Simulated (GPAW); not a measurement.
The Ge K edge of atom 1 in CaGeO3 (Pm-3m), with 6 O at 1.89 Å (octahedral, site symmetry m-3m), was computed in 3 ways: excited-electron core hole (neutral cell), half core hole and no core hole. Program and functional: GPAW, LDA, Gaussian full width 1.96 eV up to 4 eV, rising linearly to 3.5 eV at 25 eV; cells of 5 and 20 atoms (the run without a hole in the smaller).

Each run is counted from its own lowest empty level or Fermi level and scaled to a mean of 1 over its first 20 eV.

```csv
E (eV),run 1,run 2,run 3
-2.0,0.00,0.00,0.00
-1.4,0.00,0.00,0.00
-0.8,0.01,0.01,0.00
-0.2,0.04,0.02,0.01
0.4,0.10,0.03,0.03
1.0,0.25,0.06,0.04
1.6,0.45,0.10,0.07
2.2,0.67,0.15,0.13
2.8,0.86,0.22,0.24
3.4,0.99,0.30,0.39
4.0,1.11,0.40,0.54
4.6,1.43,0.46,0.65
5.2,2.08,0.43,0.69
5.8,2.83,0.39,0.71
6.4,3.26,0.48,0.92
7.0,3.17,0.85,1.47
7.6,2.65,1.46,2.23
8.2,1.97,2.04,2.87
8.8,1.42,2.36,3.12
9.4,1.13,2.51,2.98
10.0,0.98,2.64,2.61
10.6,0.83,2.71,2.20
11.2,0.64,2.64,1.84
11.8,0.46,2.35,1.53
12.4,0.31,1.90,1.22
13.0,0.22,1.38,0.90
13.6,0.19,0.91,0.63
14.2,0.22,0.58,0.42
14.8,0.31,0.40,0.29
15.4,0.44,0.35,0.25
16.0,0.57,0.40,0.29
16.6,0.66,0.53,0.38
17.2,0.68,0.69,0.52
17.8,0.63,0.82,0.66
18.4,0.56,0.87,0.74
19.0,0.49,0.84,0.75
19.6,0.44,0.75,0.69
20.2,0.44,0.65,0.61
20.8,0.48,0.58,0.54
21.4,0.56,0.56,0.50
22.0,0.63,0.59,0.51
22.6,0.68,0.67,0.56
23.2,0.66,0.77,0.64
23.8,0.61,0.84,0.72
24.4,0.54,0.86,0.76
25.0,0.48,0.84,0.75
25.6,0.44,0.78,0.69
26.2,0.42,0.71,0.63
26.8,0.41,0.66,0.57
27.4,0.39,0.61,0.53
28.0,0.36,0.57,0.50
28.6,0.33,0.52,0.48
29.2,0.29,0.48,0.45
```

**Question.** Which run is which?

Run 1: excited-electron core hole (neutral cell) (area from −2 to 6 eV 6.2, main maxima 6.6 eV (3.29), 17.0 eV (0.68) and 22.8 eV (0.68)). Run 2: no core hole (area from −2 to 6 eV 1.5, main maxima 4.6 eV (0.46), 10.6 eV (2.71), 18.4 eV (0.87) and 24.4 eV (0.86)). Run 3: half core hole (area from −2 to 6 eV 2.0, main maxima 8.8 eV (3.12), 18.8 eV (0.75) and 24.6 eV (0.76)). With each curve scaled to its own mean, the area from −2 to 6 eV with the hole is 6.2 against 1.5, and the centre of weight from −1 to 20 eV moves by -2.8 eV: the hole pulls the absorber's empty states down.

Wall times in the study that this comes from, which may hold more runs than are used here (GPAW, LDA, CaGeO3, cutoff 500 eV), all on 4 MPI ranks of Arm Neoverse V2, shared host:

| run | atoms | k-mesh | spectrum's k-mesh | empty bands | core hole | wall time |
| --- | --- | --- | --- | --- | --- | --- |
| SCF | 5 | 7×7×7 | – | – | – | 4.6 s |
| core-level spectrum | 5 | 9×9×9 | 7×7×7 | 36 | – | 33 s |
| core-level spectrum | 20 | 5×5×5 | 5×5×5 | 132 | XCH | 3.6 min |
| core-level spectrum | 20 | 5×5×5 | 5×5×5 | 132 | HCH | 3.6 min |

[Banner, clock and machine lines of the logs are left out without a mark of their own.]

[Logs are printed without paths, hosts, clocks, repeated set-up lines and the standing remarks that a program may print on its own settings, such as how far it seeks lower states.]

[Hosts, paths, dates, database ids (printed as entryN), source tags and the programs' standing remarks are cut or masked in the printed files.]

[Lists of maxima count a maximum above −3 eV only where it reaches 4 % of the highest in the window and stands out from its surroundings by 2 % of it (1.5 % where it reaches 55 %); shoulders and weaker maxima are passed over, and of the rest the first, up to two pre-edge ones and the few strongest are named.]
